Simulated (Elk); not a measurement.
# Bands of FeP in the lowest magnetic state tried

Aim: the bands and densities of states of FeP in the lowest state of several starts.

Method: PBE; all-electron APW+lo, Dirac cores, scalar-relativistic bands, in Elk 11.2.3 (patched build).

## 1. Starting point

The structure is orthorhombic, space group Pnma (No. 62). Conventional cell: a = 5.187 Å, b = 3.093 Å, c = 5.793 Å, α = 90.00°, β = 90.00°, γ = 90.00°. Nearest to Fe lie 6 P at 2.26 to 2.35 Å. Nearest to P lie 6 Fe at 2.26 to 2.35 Å. Farther neighbours are not listed.

## 2. The magnetic state

Bands and densities of states are read from a converged potential, so the magnetic state comes first.

This is the lowest of the starts that converged (antiferro +--+).

The last three numbers of an atom's line are a seed field in its sphere. It points against the wanted moment and shrinks by the factor reducebf each loop.

elk.in

```
tasks
  0

xctype
  20

rgkmax
  7.0

nempty
  8

swidth
  0.001837

reducebf
  0.5

epsengy
  1e-05

maxscl
  100

lmaxi
  3

spinpol
  .true.

sppath
  './'

avec
  9.80200940843 0.00000000000 0.00000000000
  0.00000000000 5.84492290347 0.00000000000
  0.00000000000 0.00000000000 10.94718343996

atoms
  2
  'Fe.in'
  4
  0.9950000000 0.7500000000 0.2000000000   0.000000 0.000000 -0.140000
  0.0050000000 0.2500000000 0.8000000000   0.000000 0.000000 0.140000
  0.5050000000 0.2500000000 0.7000000000   0.000000 0.000000 0.140000
  0.4950000000 0.7500000000 0.3000000000   0.000000 0.000000 -0.140000
  'P.in'
  4
  0.8100000000 0.7500000000 0.5700000000   0.000000 0.000000 0.000000
  0.1900000000 0.2500000000 0.4300000000   0.000000 0.000000 0.000000
  0.6900000000 0.2500000000 0.0700000000   0.000000 0.000000 0.000000
  0.3100000000 0.7500000000 0.9300000000   0.000000 0.000000 0.000000

ngridk
  6 10 6
```

Started as:

```bash
$ OMP_NUM_THREADS=4 elk
```

Numbers of over 12 decimals in the logs are rounded to 6 here.

What it wrote:

```text
Warning(init1): few empty states an atom for a second variation :    8.000000000
 they are its basis, with spin, DFT+U, afieldc (12 by default), in Hartree-Fock and RDMFT; 30 and more for pressures
Warning(gndstate): core states of species 2 leak from the muffin-tin :   0.8901440500E-03

--- INFO.OUT ---
┌─────────────────────────┐
│ Elk code version 11.2.3 │
└─────────────────────────┘

All units are atomic (Hartree, Bohr, etc.)

┌─────────────────────────────────────────────────┐
│ Ground-state run starting from atomic densities │
└─────────────────────────────────────────────────┘

Lattice vectors :
   9.802009408       0.000000000       0.000000000
   0.000000000       5.844922903       0.000000000
   0.000000000       0.000000000       10.94718344

Species : 1 (Fe)
 parameters loaded from : Fe.in
 name : iron
 nuclear charge    :   -26.00000000
 electronic charge :    26.00000000
 atomic mass :    101799.2075
 muffin-tin radius :    2.203996829
 number of radial points in muffin-tin :    993
 inner part over the whole radius :   0.9990664611E-02
 number on inner part of muffin-tin    :    699
 approximate nuclear radius :   0.7160107270E-04
 number of mesh points to nuclear radius :    333
 atomic positions (lattice), magnetic fields (Cartesian) :
  1 :   0.49500000  0.25000000  0.20000000    0.00000000  0.00000000 -0.14000000
  2 :  -0.49500000 -0.25000000 -0.20000000    0.00000000  0.00000000  0.14000000
  3 :   0.00500000 -0.25000000 -0.30000000    0.00000000  0.00000000  0.14000000
  4 :  -0.00500000  0.25000000  0.30000000    0.00000000  0.00000000 -0.14000000

Species : 2 (P)
 parameters loaded from : P.in
 name : phosphorus
 nuclear charge    :   -15.00000000
 electronic charge :    15.00000000
 atomic mass :    56461.71230
 muffin-tin radius :    2.020330426
 number of radial points in muffin-tin :    793
 inner part over the whole radius :   0.9862063047E-02
 number on inner part of muffin-tin    :    552
 approximate nuclear radius :   0.6081821256E-04
 number of mesh points to nuclear radius :    250
 atomic positions (lattice), magnetic fields (Cartesian) :
  1 :   0.31000000  0.25000000 -0.43000000    0.00000000  0.00000000  0.00000000
  2 :  -0.31000000 -0.25000000  0.43000000    0.00000000  0.00000000  0.00000000
  3 :   0.19000000 -0.25000000  0.07000000    0.00000000  0.00000000  0.00000000
  4 :  -0.19000000  0.25000000 -0.07000000    0.00000000  0.00000000  0.00000000

Total number of atoms per unit cell :    8
Total muffin-tin volume :    317.5537423
 ratio of muffin-tin to unit cell volume :   0.5063151675

Spin treatment :
 spin-polarised
 global magnetic field (Cartesian) :    0.000000000       0.000000000       0.000000000
 collinear magnetisation in z-direction

Number of Bravais lattice symmetries :    8
Number of crystal symmetries         :    8
Crystal has inversion symmetry
Real symmetric eigensolver will be used

k-point grid :      6    10     6
k-point offset :    0.000000000       0.000000000       0.000000000
k-point set is reduced with full crystal symmetry group
Total number of k-points :       96

Muffin-tin radius times maximum |G+k| :    7.000000000
 using average radius
Maximum |G+k| for APW functions       :    3.314137176
Maximum (1/2)|G+k|²                   :    5.491752612
Maximum |G| for potential and density :    12.00000000
Constant for pseudocharge density :    7
 order of it for each species :   14  14
 order of it for pair densities of each species (exact exchange by exxq0 0: 14) :   11   8
Radial integration step length :    1

G-vector grid sizes :     40    24    42
Number of G-vectors :    18319

Maximum angular momentum used for
 APW functions            :    8
 outer part of muffin-tin :    6
 inner part of muffin-tin :    3

Number of empty states         :     64
Total number of valence states :    214
Total number of core states    :     80

Third-order local-orbitals added for an l without core states : T
Total number of local-orbitals :    112

Exchange-correlation functional :     20     0     0
 Perdew-Burke-Ernzerhof, Phys. Rev. Lett. 77, 3865 (1996)
 gradient requirement :    1
 generalised gradient approximation (GGA)

Smearing type :    3
 Fermi-Dirac
Smearing width :   0.1837000000E-02
Effective electronic temperature (K) :    580.0787206

Mixing type :    3
 Broyden mixing, J. Phys. A: Math. Gen. 17, L317 (1984)

Kohn-Sham potential initialised from atomic data

┌──────────────────────────────┐
│ Self-consistent loop started │
└──────────────────────────────┘

┌─────────────────┐
│ Loop number : 1 │
└─────────────────┘

Energies :
 Fermi                       :     0.286777
 sum of occupied eigenvalues :     -3703.0415472616
 electron kinetic            :      6532.6060261622
 core electron kinetic       :      5937.2203835548
 Coulomb                     :     -12676.848711147
 Coulomb potential           :     -9803.0975409823
 nuclear-nuclear             :     -1158.7732875430
 electron-nuclear            :     -13270.020432846
 Hartree                     :      1751.9450092419
 Madelung                    :     -7775.2999406559
 xc potential                :     -432.20056804486
 xc effective B-field        :    -0.232219
 external B-field            :      0.000000
 exchange                    :     -309.82941654452
 correlation                 :     -7.363409
 electron entropic           :    -0.10159774416226E-02
 total energy                :     -6461.4365263982
 (external B-field energy excluded from total)

Density of states at Fermi energy :    88.81262565
 (states/Hartree/unit cell)

Estimated indirect band gap :   0.5660038237E-04
 from k-point 33 to k-point 5
Estimated direct band gap   :   0.2864225907E-02
 at k-point 61

Charges :
 core                        :    80.00000000
 valence                     :    84.00000000
 interstitial                :    12.75893780
 muffin-tins (core leakage)
  species : 1 (Fe)
   atom 1                    :    25.02460541     ( -0.2209170695E-06)
   atom 2                    :    25.02460541     ( -0.2209170695E-06)
   atom 3                    :    25.02460541     ( -0.2209170695E-06)
   atom 4                    :    25.02460541     ( -0.2209170695E-06)
  species : 2 (P)
   atom 1                    :    12.78566014     (  0.9321668647E-03)
   atom 2                    :    12.78566014     (  0.9321668647E-03)
   atom 3                    :    12.78566014     (  0.9321668647E-03)
   atom 4                    :    12.78566014     (  0.9321668647E-03)
 total in muffin-tins        :    151.2410622
 total calculated charge     :    163.9966986
 total charge                :    164.0000000
 error                       :   0.3301449427E-02

Moments :
 interstitial                :   0.2435196848E-16
 muffin-tins
  species : 1 (Fe)
   atom 1                    :    1.664654783
   atom 2                    :   -1.664654783
   atom 3                    :   -1.664654783
   atom 4                    :    1.664654783
  species : 2 (P)
   atom 1                    :   0.2247726887E-01
   atom 2                    :  -0.2247726887E-01
   atom 3                    :  -0.2247726887E-01
   atom 4                    :   0.2247726887E-01
 total in muffin-tins        :    0.000000000
 total moment                :   0.2435196848E-16

[... earlier loops left out ...]

┌──────────────────┐
│ Loop number : 19 │
└──────────────────┘

Energies :
 Fermi                       :     0.404367
 sum of occupied eigenvalues :     -3684.2279364358
 electron kinetic            :      6533.3900219352
 core electron kinetic       :      5937.2731070219
 Coulomb                     :     -12676.229140360
 Coulomb potential           :     -9806.7361882244
 nuclear-nuclear             :     -1158.7732875430
 electron-nuclear            :     -13265.004986232
 Hartree                     :      1747.5491334157
 Madelung                    :     -7772.8610462476
 xc potential                :     -410.83666280148
 xc effective B-field        :    -0.45108009092556E-01
 external B-field            :      0.000000
 exchange                    :     -309.56648277925
 correlation                 :     -7.366648
 electron entropic           :    -0.67867367970053E-03
 total energy                :     -6459.7729281224
 (external B-field energy excluded from total)

Density of states at Fermi energy :    54.36901161
 (states/Hartree/unit cell)

Estimated indirect band gap :   0.6516086149E-03
 from k-point 2 to k-point 16
Estimated direct band gap   :   0.5285734855E-02
 at k-point 10

Charges :
 core                        :    80.00000000
 valence                     :    84.00000000
 interstitial                :    12.81385974
 muffin-tins (core leakage)
  species : 1 (Fe)
   atom 1                    :    24.89993889     ( -0.2209173733E-06)
   atom 2                    :    24.89993889     ( -0.2209173733E-06)
   atom 3                    :    24.89993889     ( -0.2209173733E-06)
   atom 4                    :    24.89993889     ( -0.2209173733E-06)
  species : 2 (P)
   atom 1                    :    12.89659617     (  0.8901440500E-03)
   atom 2                    :    12.89659617     (  0.8901440500E-03)
   atom 3                    :    12.89659617     (  0.8901440500E-03)
   atom 4                    :    12.89659617     (  0.8901440500E-03)
 total in muffin-tins        :    151.1861403
 total calculated charge     :    163.9967694
 total charge                :    164.0000000
 error                       :   0.3230577858E-02

Moments :
 interstitial                :   0.7881094247E-17
 muffin-tins
  species : 1 (Fe)
   atom 1                    :   0.6082297727
   atom 2                    :  -0.6082297727
   atom 3                    :  -0.6082297727
   atom 4                    :   0.6082297727
  species : 2 (P)
   atom 1                    :  -0.1293677090E-02
   atom 2                    :   0.1293677090E-02
   atom 3                    :   0.1293677090E-02
   atom 4                    :  -0.1293677090E-02
 total in muffin-tins        :    0.000000000
 total moment                :   0.7881094247E-17

┌──────────────────────────────┐
│ Self-consistent loop stopped │
└──────────────────────────────┘

Warning : core states of species 2 leak from the muffin-tin :   0.8901440500E-03

Wrote STATE.OUT
```

Elapsed: 18 min, on 4 threads of Arm Neoverse V1, shared host; peak memory 0.6 GiB.

Spin moment in the muffin-tin sphere by atom:

| atom | spin moment in the muffin-tin sphere (μB) |
| --- | --- |
| Fe1 | 0.608 |
| Fe2 | -0.608 |
| Fe3 | -0.608 |
| Fe4 | 0.608 |
| P5 | -0.001 |
| P6 | 0.001 |
| P7 | 0.001 |
| P8 | -0.001 |

Read from the output:

| Property | Result |
| --- | --- |
| density of states at the Fermi level | 1.998 states/eV/cell |
| moment between the spheres | 0 μB |
| magnetization | 0 μB |
| final state | antiferromagnetic |

## 3. Levels along a path and on the mesh

The potential is kept. Point names follow a standard table for this cell's lattice and can differ from other conventions. The density of states is interpolated from the levels on the mesh (so its value at the Fermi level can differ from the smeared one of the ground-state run), and the bands are solved anew along a path of special points.

elk.in

```
tasks
  10
  20
  15

xctype
  20

rgkmax
  7.0

nempty
  8

swidth
  0.001837

reducebf
  0.5

epsengy
  1e-05

maxscl
  100

lmaxi
  3

spinpol
  .true.

sppath
  './'

avec
  9.80200940843 0.00000000000 0.00000000000
  0.00000000000 5.84492290347 0.00000000000
  0.00000000000 0.00000000000 10.94718343996

atoms
  2
  'Fe.in'
  4
  0.9950000000 0.7500000000 0.2000000000   0.000000 0.000000 -0.000140
  0.0050000000 0.2500000000 0.8000000000   0.000000 0.000000 0.000140
  0.5050000000 0.2500000000 0.7000000000   0.000000 0.000000 0.000140
  0.4950000000 0.7500000000 0.3000000000   0.000000 0.000000 -0.000140
  'P.in'
  4
  0.8100000000 0.7500000000 0.5700000000   0.000000 0.000000 0.000000
  0.1900000000 0.2500000000 0.4300000000   0.000000 0.000000 0.000000
  0.6900000000 0.2500000000 0.0700000000   0.000000 0.000000 0.000000
  0.3100000000 0.7500000000 0.9300000000   0.000000 0.000000 0.000000

ngridk
  6 10 6

wplot
  300 60 1
  -0.35000 0.25000

plot1d
  7 84
  0.00000000 0.00000000 0.00000000
  0.00000000 -0.50000000 0.00000000
  0.00000000 -0.50000000 0.50000000
  0.00000000 0.00000000 0.50000000
  0.00000000 0.00000000 0.00000000
  -0.50000000 0.00000000 0.00000000
  -0.50000000 -0.50000000 0.00000000
```

Started as:

```bash
$ OMP_NUM_THREADS=4 elk
```

What it wrote:

```text
┌─────────────────────────────────┐
│ Elk code version 11.2.3 started │
└─────────────────────────────────┘

Info(readinput): the functional depends on the density's gradient
 muffin-tin radial points multiplied by    2.00000
 (not where nrmtscf is given)

┌───────────────────┐
│ Current task : 10 │
└───────────────────┘
Info(checkmt): changed muffin-tin radius of species 1 (Fe) from   2.4000 to   2.2040
Info(checkmt): changed muffin-tin radius of species 2 (P) from   2.2000 to   2.0203

Info(findsymcrys): atomic basis shift (lattice) :
  0.5000000000      0.5000000000       0.000000000
See GEOMETRY.OUT for new atomic positions

Info(writedos):
 Total density of states written to TDOS.OUT

 Partial density of states written to PDOS_Sss_Aaaaa.OUT
 for all species and atoms

 Spin-quantisation axis :    0.000000000       0.000000000       1.000000000

 Eigenvalues of a random matrix symmetrised with the site
 symmetries in the Yₗₘ basis written to ELMIREP.OUT for all
 species and atoms. Degenerate eigenvalues correspond to
 irreducible representations of each site symmetry group

 Interstitial density of states written to IDOS.OUT

 Fermi energy is at zero in plots

 DOS units are states/Hartree/unit cell

┌───────────────────┐
│ Current task : 20 │
└───────────────────┘

Info(bandstr):
 Band structure plot written to BAND.OUT

 Fermi energy is at zero in plot

 Vertex location lines written to BANDLINES.OUT

┌───────────────────┐
│ Current task : 15 │
└───────────────────┘

Warning(init1): few empty states an atom for a second variation :    8.000000000
 they are its basis, with spin, DFT+U, afieldc (12 by default), in Hartree-Fock and RDMFT; 30 and more for pressures

Info(writelsj):
 muffin-tin L, S and J expectation values written to LSJ.OUT

┌──────────────────┐
│ Elk code stopped │
└──────────────────┘
```

The job ended after 2.8 min (4 threads; peak memory 0.8 GiB).

Electronic bands along the path, in eV, zero at the Fermi level; # counts the bands kept:

| point | up #20 | up #21 | up #22 | up #23 | down #20 | down #21 | down #22 | down #23 |
| --- | --- | --- | --- | --- | --- | --- | --- | --- |
| Γ | -0.64 | -0.54 | -0.16 | -0.07 | -0.63 | -0.54 | -0.16 | -0.07 |
| halfway | -0.58 | -0.39 | -0.10 | 0.15 | -0.58 | -0.39 | -0.10 | 0.15 |
| X | -0.63 | -0.56 | -0.53 | 0.36 | -0.63 | -0.56 | -0.53 | 0.36 |
| halfway | -0.61 | -0.56 | -0.51 | 0.38 | -0.61 | -0.56 | -0.51 | 0.38 |
| S | -0.66 | -0.56 | -0.45 | 0.42 | -0.66 | -0.56 | -0.45 | 0.42 |
| 0.53 of the way | -0.72 | -0.29 | -0.27 | 0.49 | -0.72 | -0.29 | -0.27 | 0.49 |
| Y | -0.60 | -0.51 | -0.27 | 0.84 | -0.60 | -0.51 | -0.27 | 0.84 |
| halfway | -0.66 | -0.28 | -0.26 | 0.41 | -0.66 | -0.28 | -0.26 | 0.41 |
| Γ | -0.64 | -0.54 | -0.16 | -0.07 | -0.63 | -0.54 | -0.16 | -0.07 |
| 0.45 of the way | -0.50 | -0.31 | -0.15 | 0.23 | -0.50 | -0.31 | -0.15 | 0.23 |
| Z | -0.42 | -0.38 | -0.38 | 0.94 | -0.42 | -0.38 | -0.38 | 0.94 |
| 0.47 of the way | -0.54 | -0.07 | -0.07 | 0.53 | -0.54 | -0.07 | -0.07 | 0.53 |
| U | -0.43 | -0.29 | -0.29 | 0.47 | -0.43 | -0.29 | -0.29 | 0.47 |

The density of states has structure finer than the step of the table below, so its rows give means over 1 eV, whole bins alone (the curve runs from -9.52 to 6.75 eV). Peaks (eV: height): up = down -3.2: 5.98, -1.0: 5.10, -0.6: 8.08, -0.3: 7.05; Fe1 d up -2.0: 1.15, -1.0: 1.23, -0.7: 1.89, -0.3: 1.26; Fe1 d down -1.0: 0.91, -0.6: 1.63, -0.3: 1.80, 0.4: 1.14; P5 p up -3.9: 0.255, -3.2: 0.315, 3.1: 0.209, 3.8: 0.189; P5 p down -3.8: 0.284, -3.4: 0.285, 3.1: 0.196, 4.1: 0.188.

Table of density of states by energy, zero at the Fermi level; means over each step; values in states/eV/cell:

| energy (eV) | up = down | Fe1 d up | Fe1 d down | P5 p up | P5 p down |
| --- | --- | --- | --- | --- | --- |
| -9 | 0 | 0 | 0 | 0 | 0 |
| -8 | 0.0323 | 8.3e-4 | 7.3e-4 | 0.00215 | 0.00220 |
| -7 | 1.54 | 0.0490 | 0.0407 | 0.107 | 0.111 |
| -6 | 1.62 | 0.0779 | 0.0634 | 0.114 | 0.115 |
| -5 | 1.73 | 0.121 | 0.0894 | 0.118 | 0.120 |
| -4 | 2.94 | 0.344 | 0.223 | 0.179 | 0.184 |
| -3 | 3.97 | 0.539 | 0.437 | 0.189 | 0.164 |
| -2 | 3.62 | 0.787 | 0.554 | 0.0392 | 0.0408 |
| -1 | 4.49 | 1.05 | 0.839 | 0.0199 | 0.0308 |
| 0 | 2.79 | 0.460 | 0.741 | 0.0192 | 0.0228 |
| 1 | 2.46 | 0.369 | 0.570 | 0.0506 | 0.0529 |
| 2 | 2.45 | 0.318 | 0.403 | 0.0976 | 0.0964 |
| 3 | 2.22 | 0.228 | 0.271 | 0.141 | 0.137 |
| 4 | 2.06 | 0.167 | 0.225 | 0.161 | 0.161 |
| 5 | 0.148 | 0.00778 | 0.0104 | 0.00915 | 0.00774 |
| 6 | 1.18 | 0.0406 | 0.0460 | 0.0220 | 0.0212 |

## 4. Results

| Property | Result |
| --- | --- |
| state | antiferromagnetic |
| largest moment | 0.608 μB |

In words: Right at the Fermi level (the table gives means over its steps) the density of states is 0.42 states/eV a cell for spin up and 0.42 for spin down. Within the window shown, the centres of the Fe1 d states of the two spins lie 0.55 eV apart, a rough measure of the splitting of the spins. The state is the lowest of the starts that converged. These are Kohn–Sham levels without spin–orbit coupling.

[Logs and program files are shortened in this print: banners, set-up blocks, solver, clock and traceback lines can be left out without a mark of their own.]

[Logs are printed without paths, hosts, clocks, repeated set-up lines and the standing remarks that a program may print on its own settings, such as how far it seeks lower states.]

[Hosts, paths, dates, database ids (printed as entryN), source tags and the programs' standing remarks are cut or masked in the printed files.]

[Where a cell is said to come from a database of computed structures, the database is the Materials Project.]
